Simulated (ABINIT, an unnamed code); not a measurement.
An input for ABINIT 10.8.3 (TlCl (Pm-3m)):

```
acell 3*1.0 Angstrom
rprim 
  3.834000000000 0.000000000000 0.000000000000
  0.000000000000 3.834000000000 0.000000000000
  0.000000000000 0.000000000000 3.834000000000
ntypat 2
znucl 81 17
natom 2
typat 1 2
xred 
  0.000000000000 0.000000000000 0.000000000000
  0.500000000000 0.500000000000 0.500000000000
pp_dirpath "pseudos"
pseudos "Tl.upf, Cl.upf"
ecut 27
ngkpt 6 6 6
nshiftk 1
shiftk 0.11 0.21 0.31
kptopt 3
chksymbreak 0
istwfk *1
occopt 1
irdwfk 1
optdriver 99
bs_calctype 1
mbpt_sciss 1.053 eV
bs_loband 7
nband 13
bs_exchange_term 1
bs_coulomb_term 21
bs_coupling 0
bs_algorithm 2
bs_freq_mesh 0 9 0.05 eV
zcut 0.15 eV
ecuteps 3
ecutwfn 13.5
inclvkb 2
mdf_epsinf 5.32
irdden 1
bs_haydock_niter 300
bs_haydock_tol -0.02 0
indata_prefix "in"
outdata_prefix "out"
tmpdata_prefix "tmp"
```

The database entry behind the starting cell differs from later determinations by our own check (0.1 to 0.3 % short, probably kX units), so it need not match the best structure at ambient conditions.

```sh
OMP_NUM_THREADS=1 mpirun -n 4 abinit run.abi > log
```

Q: Estimate wall time and host memory on 4 MPI ranks of Arm Neoverse V2, shared host.

It took 75 s; on shared hardware allow 37 s to 2.5 min. Peak host memory was 0.99 GiB.

The kernel grows as the square of the matrix size, and full diagonalisation as its cube.

[Paths, hosts, dates, memory and timing lines, banners, echoed tables and standing remarks are left out of the program output.]

[Logs are printed without paths, hosts, clocks, repeated set-up lines and the standing remarks that a program may print on its own settings, such as how far it seeks lower states.]

[Runs of the session that timed out or met a known fault of the program may be left out.]

[Hosts, paths, dates, database ids (printed as entryN), source tags and the programs' standing remarks are cut or masked in the printed files.]

[G0W0 gaps are taken among the corrected bands and points alone; a level outside them can change the order at an edge.]

[Where the unnamed code stands beside ABINIT at settings called matched, ABINIT's density can come from a denser mesh and the files from another edition; pairs whose starting gaps differed by over 0.03 eV were left out, so agreement reads better than it is.]
